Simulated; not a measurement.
## CrPdO2 (R-3m): converging λ and the resistivity

Wanted: the sensitivity of the electron–phonon results for CrPdO2 (R-3m) to each numerical setting, wrong inputs included. The first relaxation steps of the session are not shown, so no cell shown is the starting entry, unless a step says so.

Method: DFT PBEsol, scalar-relativistic, plane waves, PAW.

Experimental background.

“Quantum Oscillations and Magnetic Reconstruction in the Delafossite PdCrO2” (2015, arxiv:1504.08104) reports for PdCrO2, by transport on bar-shaped crystals (average of three measurements on two single crystals): in-plane resistivity at 295 K (in-plane resistivity at room temperature) 8.2 ± 1 μΩ cm.

For PdCrO2 (sintered pressed pellet), “Critical behavior of the metallic triangular-lattice Heisenberg antiferromagnet PdCrO2” (2009, arxiv:0903.5206) gives, by low-temperature specific heat: Sommerfeld coefficient γ (electronic specific-heat coefficient in the antiferromagnetic state …) 1.4 ± 0.2 mJ/(mol K²).

**1. The cell after earlier relaxation steps**

Symmetry: R-3m, No. 166, trigonal system. The conventional cell has a = 2.920 Å, b = 2.920 Å, c = 17.919 Å, α = 90.00°, β = 90.00°, γ = 120.00°. Nearest to Cr lie 6 O at 1.95 Å. Pd has 2 O at 2.00 Å nearest. Nearest to O lie 3 Cr at 1.95 Å and 1 Pd at 2.00 Å. Farther neighbours and most contacts between anions are not listed.

**2. Tight relaxation**

Phonons are second derivatives about the minimum, so the remaining forces must be small: the thresholds are tightened. Earlier relaxation steps are not shown.

Contents of input.yaml:

```yaml
crystal:
  lattice:
    - [1.460018913, 0.8429423124, 5.973008075]
    - [-1.460018913, 0.8429423124, 5.973008075]
    - [0.0, -1.6858846249, 5.973008075]
  atoms:
    - { symbol: Cr, position: [0.5, 0.5, 0.5], spin: 2.49 }
    - { symbol: Pd, position: [0.0, 0.0, 0.0] }
    - { symbol: O, position: [0.8884372524, 0.8884372524, 0.8884372524] }
    - { symbol: O, position: [0.1115627476, 0.1115627476, 0.1115627476] }
kpoints:
  mp_grid: { grid: [12, 12, 12] }
hamiltonian:
  xc: pbesol
scf:
  occupations: { method: gaussian, width: 0.15 }
output:
  forces: true
  stress: true
  eigenvalues: true
  populations: true
magnetization:
  spin_polarized: true
relax:
  adjacent_minimum: "off"
  f_tol: 0.001
  max_steps: 60
  cell: { stress_tol: 0.01 }
```

Run with:

```bash
dft run input.yaml --threads 8 --pin off --max-ram 16384MiB --backend cpu --events-out ev --progress --plain --runs-dir out
```

Numbers of over 12 decimals in the logs are rounded to 6 here.

Output:

```text
[the first part of the log is left out]
  atom   1  Cr     0.00000000     0.00000000    -0.00000000
  atom   2  Pd    -0.00000000     0.00000000     0.00000000
  atom   3  O      0.00000000     0.00000000    -0.00046328
  atom   4  O      0.00000000    -0.00000000     0.00046328
  max |Σ_I F_I| component: 1.68e-29 eV/Å
--- Stress (GPa, compression-positive) ---
        0.001602       0.000000       0.000000
        0.000000       0.001602       0.000000
        0.000000       0.000000      -0.000907
  P = ⅓ Tr σ = 0.0008 GPa (0.008 kbar)
--- Band table (eV; the first three rows and the last of 378) ---
  k-point 0 ↑: bands = ["-70.1021", "-58.7254", "-36.2478", "-35.5745", "-35.5745", "-30.1942", "-30.1172", "-30.1172", "-6.5467", "-4.7876", "5.4765", "7.8181", "7.8181", "9.2951", "9.9619", "11.1116", "11.1116", "11.7528", "11.7528", "12.4909", "12.4909", "12.9750", "12.9750", "13.4232", "16.9428", "17.1931", "17.1931", "19.9552"]
  k-point 1 ↑: bands = ["-70.1011", "-58.7236", "-36.2465", "-35.5855", "-35.5772", "-30.1912", "-30.1335", "-30.1207", "-6.4676", "-4.8008", "5.5718", "7.6298", "7.8730", "9.3914", "10.1508", "10.7533", "10.8877", "11.7014", "11.8762", "12.4123", "12.4976", "13.0524", "13.1535", "13.4491", "16.9550", "17.0983", "17.1432", "20.3374"]
  k-point 2 ↑: bands = ["-70.0982", "-58.7185", "-36.2428", "-35.6154", "-35.5847", "-30.1838", "-30.1772", "-30.1303", "-6.2461", "-4.8382", "5.8369", "7.2791", "8.0218", "9.3066", "10.2117", "10.4473", "10.5526", "11.6055", "12.1914", "12.1937", "12.5042", "13.1671", "13.5026", "13.5520", "16.5979", "17.0236", "17.3434", "21.2176"]
  k-point 188 ↓: bands = ["-70.1158", "-55.9198", "-36.2487", "-35.5938", "-35.5938", "-27.4280", "-27.3711", "-27.3711", "-6.2538", "-4.9834", "7.0973", "8.2031", "8.4997", "8.4997", "9.3396", "10.5375", "10.5375", "11.7431", "11.7431", "13.3730", "13.3730", "15.6310", "15.6310", "16.6215", "18.1486", "18.2853", "18.2853", "19.2378"]
--- Relaxed structure (5 steps of the walk, 5 accepted, 2 SCFs on fresh bases) ---
  F+E_penalty+E_count = -11377.89915392 eV   max|allowed force component| = 4.633e-4 eV/Å   (the final SCF, on the basis selected at the relaxed cell)
  cell:  # Å, volume = 44.0895 Å³
    - [1.459400, 0.842585, 5.975800]
    - [-1.459400, 0.842585, 5.975800]
    - [0, -1.685169, 5.975800]
  atoms:
    - { symbol: Cr, position: [0.500000, 0.500000, 0.5] }
    - { symbol: Pd, position: [0, 0, 0] }
    - { symbol: O, position: [0.888432, 0.888432, 0.888432] }
    - { symbol: O, position: [0.111568, 0.111568, 0.111568] }
--- Löwdin populations: 4 sites ---
  site symbol       q [e]    m [muB]
     0     Cr     12.9287     2.6982
     1     Pd     17.0993    -0.0165
     2      O      6.7632     0.0209
     3      O      6.7632     0.0209
  spilling = 0.010130 (of n_electrons = 44.000000)
```

It took 25 s on 8 threads of Arm Neoverse V2, shared host; peak memory 0.69 GiB.

Little changed from the start: no atom moved by 0.005 Å and no cell edge by 0.1 %.

This step gave:

```yaml
magnetization: 2.789 μB
absolute_magnetization: 2.901 μB
site_moments: 2.256, -0.01443, 0.007636, 0.007636 μB
pressure: 7.66e-4 GPa
volume_per_atom: 11.02 Å³
metallic_on_mesh: yes
gap_on_the_k_mesh: 0 eV
```

The largest force is now 4.6e-4 eV/Å and the largest stress component 0.0016 GPa, small enough for phonons.

**3. Electron–phonon run: k mesh 10×10×10**

The k mesh carries the ground state and the response; it alone departs from the middle rung (q 2×2×2, k 6×6×6, scattering 12×12×12, Methfessel–Paxton 0.2 eV or Gaussian 0.15 eV for a magnet, default cutoff).

Contents of input.yaml:

```yaml
crystal:
  lattice:
    - [1.4593995454, 0.8425847204, 5.9758004822]
    - [-1.4593995454, 0.8425847204, 5.9758004822]
    - [0.0, -1.6851694409, 5.9758004821]
  atoms:
    - { symbol: Cr, position: [0.5, 0.5, 0.5], spin: 2.48 }
    - { symbol: Pd, position: [0.0, 0.0, 0.0] }
    - { symbol: O, position: [0.8884321935, 0.8884321935, 0.8884321935] }
    - { symbol: O, position: [0.1115678065, 0.1115678065, 0.1115678065] }
kpoints:
  mp_grid: { grid: [10, 10, 10] }
hamiltonian:
  xc: pbesol
scf:
  occupations: { method: gaussian, width: 0.15 }
output:
  eigenvalues: true
  populations: true
magnetization:
  spin_polarized: true
phonons:
  method: dfpt
  qmesh: [2, 2, 2]
  temperatures: { t_max: 1000, t_step: 50 }
  qpath:
    path:
      - [[0.0, 0.0, 0.0], [0.5, 0.5, 0.5], [0.82007943, 0.17992057, 0.5]]
      - [[0.5, -0.17992057, 0.17992057], [0.5, 0.0, 0.0], [0.0, 0.0, 0.0], [0.33996028, -0.33996028, 0.0]]
      - [[0.66003972, 0.0, 0.33996028], [0.5, 0.0, 0.5], [0.0, 0.0, 0.0]]
    npoints: 10
  electrical_resistivity:
    mesh: [12, 12, 12]
    temperatures: [20.0, 50.0, 80.0, 100.0, 150.0, 200.0, 273.0, 300.0, 400.0, 500.0, 600.0, 800.0]
  electron_occupations: "off"
```

Output:

```text
Warning: phonons: the dynamical matrix that this run interpolates holds no multipole term above the dipole-dipole one, and a site of this crystal is no centre of inversion, so its interpolated transverse optical and acoustic branches and sound speeds can stay off near Gamma, and the density of states and the thermodynamics with them. What a run solves at a wave vector of phonons.qpoints, Gamma apart, where the deck admits one, is free of this, and under fd what a larger phonons.supercell samples
[...]
Crystal: 4 atoms, lattice volume = 44.089 Å³
Basis set: ecut = 420 eV, 865 PW (Γ), exchange–correlation on 90×90×90 points (8 copies of the dense FFT grid, shifted against one another)
Bands: 28, of which v1, the nominal top of the filled ones, is band 22 counted from 1 (21 counted from 0)
Symmetry: 12 space group operations
[...]
k-points: 116 of 1000
[...]
Starting moments: Σ|m| = 2.48 μB on 1 of 4 sites
[...]
SCF 1 converged in 12 iterations: F = -11377.891338 eV  dr2 = 1.14e-8
[...]
a single point of the input's cell can leave the moments in the input for a lower state (scf.lower_state_search): this run first made a single point of its cell. This run's own SCFs start from the density of the state that the single point found, with the moments in the input. The single point stayed on the moments in the input.
[...]
Stability of the state it starts from, as read at its close in the collinear treatment: not read negative (Ritz values of 1 − χ₀K, real part plus size of imaginary part, from 1.1 to 1.1, by its mixing steps under the symmetry group of the SCF that read it); its run was given moments
Starting moments: Σ|m| = 2.48 μB on 1 of 4 sites; this step starts from the density that it was given
iter 1 solved again at ethr=5.54e-8 eV; its pass at ethr=3.10e-3 eV (dr2=2.44e-5 eV) is discarded
SCF iter   1: F=—  HF=-11377.891328 eV  |F-HF|=—  |Δ(HF+E_count)|=         —  Δρ=1.91e-6 (↑1.58e-6 ↓1.91e-6)  dr2=2.96e-9  dr2_m=5.67e-10  M=2.781 μB ∫|m|=2.903 μB  β_m=0.65  ethr=5.54e-8  ⟨swp⟩=3.2  Hψ=40953  notcnv=0
eigensolver tolerance schedule: the retry pair's looser diagonalisation over-reported the residual by 8224.70 of it (diagonalisation noise at 0.17 of the residual, at the tolerance the schedule requests for it); recorded, not acted on — ethr = c·dr2/N_el stays at c = 1.0e-1
[...]
SCF iter   2: F=—  HF=-11377.891338 eV  |F-HF|=—  |Δ(HF+E_count)|=   1.01e-5  Δρ=4.88e-6 (↑4.88e-6 ↓2.64e-6)  dr2=3.02e-8  dr2_m=1.59e-9  M=2.781 μB ∫|m|=2.903 μB  β_m=0.30  ethr=6.73e-12  ⟨swp⟩=3.0  Hψ=14084  notcnv=0
[...]
SCF iter   9: F=-11377.891338 eV  HF=-11377.891338 eV  |F-HF|=0.00e0  |Δ(HF+E_count)|=    0.00e0  Δρ=1.36e-8 (↑1.06e-8 ↓1.36e-8)  dr2=2.52e-13  dr2_m=1.67e-14  M=2.781 μB ∫|m|=2.903 μB  ethr=1.00e-12  ⟨swp⟩=3.1  Hψ=21680  notcnv=0
SCF 2 converged in 9 iterations: F = -11377.891338 eV  dr2 = 2.52e-13
[...]
SCF iter   1: F=—  HF=-11377.891329 eV  |F-HF|=—  |Δ(HF+E_count)|=         —  Δρ=1.06e-6 (↑1.00e-6 ↓1.06e-6)  dr2=1.42e-9  dr2_m=8.95e-11  M=2.781 μB ∫|m|=2.903 μB  β_m=0.30  ethr=6.29e-8  ⟨swp⟩=3.2  Hψ=40887  notcnv=0
[...]
spin=Collinear: Kerker preconditioning applied to the charge; magnetization (m = ρ↑ − ρ↓) channel mixes plain (no charge-response kernel on spin).
SCF iter   2: F=—  HF=-11377.891338 eV  |F-HF|=—  |Δ(HF+E_count)|=   9.29e-6  Δρ=5.07e-7 (↑5.07e-7 ↓4.73e-7)  dr2=3.34e-10  dr2_m=4.15e-12  M=2.781 μB ∫|m|=2.903 μB  β_m=0.25  ethr=3.22e-12  ⟨swp⟩=3.0  Hψ=14330  notcnv=0
[...]
SCF iter   6: F=-11377.891338 eV  HF=-11377.891338 eV  |F-HF|=3.64e-12  |Δ(HF+E_count)|=    0.00e0  Δρ=8.18e-8 (↑7.70e-8 ↓8.18e-8)  dr2=8.21e-12  dr2_m=5.55e-13  M=2.781 μB ∫|m|=2.903 μB  ethr=1.00e-12  ⟨swp⟩=2.0  Hψ=12309  notcnv=0
SCF 3 converged in 6 iterations: F = -11377.891338 eV  dr2 = 8.21e-12
phonons: the bands overlap, so this run is a metal and interpolates without the dipole-dipole term. If the crystal is really an insulator or semiconductor, its LO-TO splitting is missing
NSCF: frozen V_eff on 116 k-points
[...]
DFPT response loops at q = (0, 0, 0) (fractional): preconditioner auto → Kerker (q_TF=auto, 2.727 Å⁻¹) (partly filled bands, converged f_vac=0.003); β = 1.00, the filter's whole step (`scf.mixing.beta` (0.30) is not read by the response loops under this deck's `scf.mixing.preconditioner`; to damp them name `kerker` or `kerker_dos`, under which they read `scf.mixing.beta`, and type it under 1.00, their step now; both keys bind the ground state too); Broyden in place of MSR1
[...]
SCF iter   9: F=-11377.891338 eV  HF=-11377.891338 eV  |F-HF|=0.00e0  |Δ(HF+E_count)|=    0.00e0  Δρ=1.38e-8 (↑1.11e-8 ↓1.38e-8)  dr2=2.72e-13  dr2_m=1.58e-14  M=2.781 μB ∫|m|=2.903 μB  ethr=1.00e-12  ⟨swp⟩=1.0  Hψ=13920  notcnv=0
SCF 4 converged in 9 iterations: F = -11377.891338 eV  dr2 = 2.72e-13
[...]
SCF converged after 9 iterations
Magnetization: 2.7809 μB (23.3905 up, 20.6095 down)
Absolute magnetization: 2.9050 μB (∫|ρ↑−ρ↓|, with the PAW one-centre terms)
[...]
Per-site moments (μB) at R_I (Å): [(2.255183, 0.805749), (-0.015469, 0.825050), (0.00768043, 0.805749), (0.00768043, 0.805749)]
Free energy (F): -11377.891338 eV
[...]
Internal energy: -11377.873351 eV  (E = F + TS)
E sigma→0 (E₀):  -11377.882344 eV
Entropy (-TS):   -0.017988 eV (-4.497 meV/atom)
Fermi energy:    14.117001 eV
[...]
--- Band table (eV; the first three rows and the last of 232) ---
  k-point 0 ↑: bands = [... 18 lower, 11.7694, 12.4949, 12.4949, 12.9679, 12.9679, 13.4142, 16.9458, 17.1842, ... 2 higher]
  k-point 1 ↑: bands = [... 18 lower, 11.9429, 12.3813, 12.5047, 13.0680, 13.2109, 13.4532, 16.8825, 17.1137, ... 2 higher]
  k-point 2 ↑: bands = [... 18 lower, 12.1304, 12.3749, 12.5242, 13.1873, 13.6070, 13.6187, 16.4708, 16.9627, ... 2 higher]
  k-point 115 ↓: bands = [... 18 lower, 11.7554, 13.3810, 13.3810, 15.6187, 15.6187, 16.6036, 18.1543, 18.2744, ... 2 higher]
--- Phonons (Γ-DFPT): 6 representative perturbations + reference (Σ response iterations 27) ---
  ASR residual: 3.739e-5 → 0.000e0 eV/Å²; symmetrization residual: 2.160e-7 eV/Å²
  ASR residual per site (eV/Å²): 1.00e-5 3.74e-5 5.05e-6 5.05e-6
  Γ frequencies (cm⁻¹): 0.00 0.00 0.00 145.96 145.96 300.92 465.36 465.36 523.07 523.07 627.75 648.29
--- Phonons (arbitrary-q DFPT): 4 irreducible q on the 2×2×2 mesh ---
  q = [0.0000, 0.0000, 0.0000] (star 1, of the zone-centre solve; hermiticity 1.99e-8, symmetrization 2.19e-10): -0.00 0.00 0.00 145.96 145.96 300.92 465.36 465.36 523.07 523.07 627.75 648.29
  q = [0.0000, 0.0000, -0.5000] (star 3, 9 solved perturbations on 282 of 1000 k-point pairs; hermiticity 1.16e-8, symmetrization 2.01e-13): 111.99 150.08 190.52 201.06 232.12 410.83 469.76 475.24 486.95 517.16 616.81 617.13
  q = [0.0000, -0.5000, -0.5000] (star 3, 6 solved perturbations in 2358 linear systems a pass and spin channel, the states on 504 of 1000 k-point pairs; hermiticity 1.81e-8, symmetrization 1.56e-9): 108.45 128.78 171.22 231.04 244.11 429.92 447.40 489.95 499.90 519.93 596.14 639.85
[...]
sum rule: each row above includes the acoustic sum rule's correction from the zone centre's row sums; it moved no ω² by more than (0.31 cm⁻¹)²
  mesh force constants: q→R imaginary residual 3.51e-17; ASR residual 3.739e-5 → 0.000e0 eV/Å²; symmetrization residual 1.776e-14 eV/Å²
  interpolated dispersion: 73 rows × 12 modes
  density of states and harmonic sums: on the 24×24×24 q-mesh, interpolated from the force constants of a 2×2×2 supercell (no non-analytic term)
  largest difference from the sums on the solved wave vectors: F 4.93e-2 eV, S 8.16e-5 and C_V 3.23e-5 eV/K
  zero-point energy: 0.273024 eV/cell   skipped modes (ω ≤ 0): 3   left out of the sums: 1.81e-5 of the cell's modes: C_V's classical limit lies that fraction below 3 k_B per atom; for a crystal, a wire or a layer, F and S can be off by more, and a phonons.interpolated_qmesh denser along its periods is the remedy for the sampling
--- Electrical resistivity: potentials and phonons of a 2×2×2 supercell ---
  scattering by harmonic phonons alone, with no dipole-dipole term; scattering by other electrons, impurities, surfaces and spin disorder is left out, and so is spin–orbit coupling
  the resistivity is that of a variational response, whose dependence on the energy is improved iteratively
  at the Fermi level of each mesh (of a tensor a third of its trace):
           mesh   spin    states/(eV spin)  plasma energy (eV)         λ      λ_tr    ħω_log (meV)
       12×12×12     up              0.4317              2.1323    0.1005    0.1047          29.902
       12×12×12   down              0.4095              2.4128    0.1067    0.1191          26.528
          6×6×6     up              1.1173              1.4522    0.3734    0.3749          43.499
          6×6×6   down              0.3734              1.9241    0.0988    0.1264          30.057
          3×3×3     up              2.7185              2.3384    0.9065    0.8250          35.728
          3×3×3   down              0.3270              2.4120    0.1930    0.2015          16.678
  resistivity on the deck's mesh, µΩ·cm:
     T (K)       trace/3  mesh converged            xx            yy            zz    lowest order   relaxation time
     20.00     1.4749e-2              no     2.0612e-3     2.0612e-3     4.0125e-2       3.2290e-2         1.9166e-2
     50.00      1.0891e0              no     2.6601e-1     2.6601e-1      2.7353e0        1.5436e0          1.0768e0
     80.00      3.8452e0              no     9.9925e-1     9.9925e-1      9.5370e0        4.5918e0          3.7084e0
    100.00      6.0273e0              no      1.5789e0      1.5789e0      1.4924e1        6.9379e0          5.7895e0
    150.00      1.2196e1              no      3.1441e0      3.1442e0      3.0299e1        1.3717e1          1.1687e1
    200.00      1.9375e1              no      4.8251e0      4.8252e0      4.8476e1        2.1745e1          1.8553e1
    273.00      3.1031e1              no      7.3552e0      7.3552e0      7.8381e1        3.5026e1          2.9681e1
    300.00      3.5517e1              no      8.2902e0      8.2902e0      8.9970e1        4.0270e1          3.3960e1
    400.00      5.2414e1              no      1.1717e1      1.1717e1      1.3381e2        6.1012e1          5.0067e1
    500.00      6.9510e1              no      1.5110e1      1.5110e1      1.7831e2        8.3785e1          6.6363e1
    600.00      8.6751e1              no      1.8502e1      1.8502e1      2.2325e2        1.0850e2          8.2796e1
    800.00      1.2162e2              no      2.5371e1      2.5371e1      3.1412e2        1.6131e2          1.1606e2
  mean free path at 20 K (of a tensor a third of its trace): 97883 nm by what each carries, 67500 by the Fermi surface alone
  Hall coefficient in a weak field at 20 K (a third of the trace): -2.386e-10 m³/C (as a tensor it moves by 44.0 % between the two finest meshes); by each state's relaxation time: (none: it, or that of a finer mesh, parts from a neighbouring mesh's by over half of the finer one's); by a constant relaxation time: -3.673e-11 m³/C
[...]
the resistivity times a path that all electrons share, by the Fermi surface of the deck's mesh alone (a third of the trace): 5.465e-15 Ω·m²
  not converged in the mesh (λ; λ_tr; the resistivity at 20 K by 166.84 %; the resistivity at 50 K by 117.56 %; the resistivity at 80 K by 118.17 %; the resistivity at 100 K by 120.51 %; the resistivity at 150 K by 127.41 %; the resistivity at 200 K by 134.59 %; the resistivity at 273 K by 142.59 %; the resistivity at 300 K by 144.71 %; the resistivity at 400 K by 149.79 %; the resistivity at 500 K by 152.87 %; the r [...]
  vibrations of 8 cells: unjudged by the run; compare a larger repeat
  the changes of the potential over all sites missed a rigid shift's by 0.00 % (the site terms' by 0.01 %)
  between the force constants' wavevectors the phonons are obtained by Fourier interpolation alone: phonons.electron_occupations is off
--- Löwdin populations: 4 sites ---
  site symbol       q [e]    m [muB]
     0     Cr     12.9273     2.6963
     1     Pd     17.1006    -0.0189
     2      O      6.7632     0.0209
     3      O      6.7632     0.0209
  spilling = 0.010126 (of n_electrons = 44.000000)
```

It took 13 min on 8 threads; peak memory 3.5 GiB.

This step gave:

```
magnetization                                                                  : 2.781 μB
absolute magnetization                                                         : 2.905 μB
site moments                                                                   : 2.255, -0.01547, 0.007680, 0.007680 μB
zero point energy                                                              : 0.2730 eV/cell
share of imaginary modes in the plain interpolation between solved wavevectors : 0
highest frequency, solved or plainly interpolated                              : 665.8 cm⁻¹
Debye temperature (second moment)                                              : 764 K
resistivity at 300 K                                                           : 35.52 μΩ cm, mean of the axes
resistivity times mean free path                                               : 17.56, 17.56, 128.8 × 10⁻¹⁶ Ω m² (xx, yy, zz)
coupling constant λ, spin up                                                   : 0.1005
coupling constant λ, spin down                                                 : 0.1067
log mean phonon energy ħω_log, spin up                                         : 29.9 meV
log mean phonon energy ħω_log, spin down                                       : 26.53 meV
density of states at the Fermi level, spin up                                  : 0.4317 states/eV a spin and cell
density of states at the Fermi level, spin down                                : 0.4095 states/eV a spin and cell
transport coupling constant λ_tr, spin up                                      : 0.09836, 0.09836, 0.1173 (xx, yy, zz)
```

Solved on the 2×2×2 mesh alone; all other wavevectors are interpolated. Phonon branches along the path, in cm⁻¹:

| point | branch 1 | branch 2 | branch 3 | branch 4 | branch 9 | branch 10 | branch 11 | branch 12 |
| --- | --- | --- | --- | --- | --- | --- | --- | --- |
| Γ | 0 | 0 | 0 | 146 | 523 | 523 | 628 | 648 |
| halfway | 36 | 36 | 116 | 128 | 514 | 514 | 623 | 658 |
| T | 65 | 65 | 100 | 100 | 495 | 495 | 620 | 666 |
| halfway | 108 | 122 | 174 | 202 | 513 | 520 | 601 | 650 |
| H2 | 127 | 133 | 183 | 207 | 493 | 508 | 606 | 629 |
| jump to H0 | 127 | 133 | 183 | 207 | 493 | 508 | 606 | 629 |
| halfway | 118 | 145 | 186 | 201 | 484 | 514 | 613 | 620 |
| L | 112 | 150 | 190 | 201 | 487 | 517 | 617 | 617 |
| halfway | 93 | 104 | 123 | 190 | 516 | 535 | 616 | 633 |
| Γ | 0 | 0 | 0 | 146 | 523 | 523 | 628 | 648 |
| halfway | 100 | 116 | 128 | 220 | 519 | 533 | 615 | 626 |
| S0 | 126 | 134 | 183 | 206 | 495 | 507 | 606 | 628 |
| jump to S2 | 126 | 134 | 183 | 206 | 495 | 507 | 606 | 628 |
| halfway | 118 | 129 | 174 | 223 | 496 | 516 | 599 | 637 |
| F | 108 | 129 | 171 | 231 | 500 | 520 | 596 | 640 |
| halfway | 96 | 103 | 132 | 192 | 524 | 526 | 609 | 640 |
| Γ | 0 | 0 | 0 | 146 | 523 | 523 | 628 | 648 |

[end of part 1 of 5]

[Logs are printed without paths, hosts, clocks, repeated set-up lines and the standing remarks that a program may print on its own settings, such as how far it seeks lower states.]

[Hosts, paths, dates, database ids (printed as entryN), source tags and the programs' standing remarks are cut or masked in the printed files.]
